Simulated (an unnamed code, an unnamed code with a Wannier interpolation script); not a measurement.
In doubt: one-shot GW on d or f shells is unsure, so the values of those runs are not to be relied on.

Rows from a G0W0 calculation on LuOBr (P4/nmm) (unnamed code; G0W0 on LDA, plane waves, PAW; 4×4×2 mesh, 445 empty bands, screening to 140 eV), in eV. Spin-orbit coupling is left out.

| row | k | band | start | Σx | Σc at the solution | Vxc |
| --- | --- | --- | --- | --- | --- | --- |
| A | Γ | c1 | 11.764 | -6.635 | -4.199 | -11.768 |
| B | Γ | c4 | 13.286 | -9.722 | -4.889 | -15.940 |
| C | Γ | v1 | 7.863 | -22.542 | 2.779 | -18.737 |
| D | Γ | v2 | 7.740 | -24.284 | 3.240 | -20.114 |
| E | Γ | c3 | 13.153 | -8.604 | -4.201 | -13.767 |
| F | Γ | c2 | 11.791 | -7.326 | -4.122 | -12.392 |

Question: Give the quasiparticle energies and the shift of each level.

The quasiparticle equation reads E = start + Σx + Σc(E) − Vxc.

| row | E (eV) | shift (eV) |
| --- | --- | --- |
| A | 12.697 | +0.933 |
| B | 14.615 | +1.329 |
| C | 6.838 | −1.026 |
| D | 6.810 | −0.930 |
| E | 14.115 | +0.962 |
| F | 12.736 | +0.944 |

The gap over the computed points goes from 3.90 eV to 5.86 eV.

Limits: not at the basis limit; no spin-orbit coupling; coarse k mesh.

Cost of the run (unnamed code, G0W0, LDA, LuBrO, 6 atoms, k-mesh 4×4×2, cutoff 420 eV, 445 empty bands, screening cutoff 140 eV, contour deformation): 15 min of wall time on 4 threads of Arm Neoverse V1, shared host.

[Runs of the session that timed out or met a known fault of the program may be left out.]

[Hosts, paths, dates, database ids (printed as entryN), source tags and the programs' standing remarks are cut or masked in the printed files.]
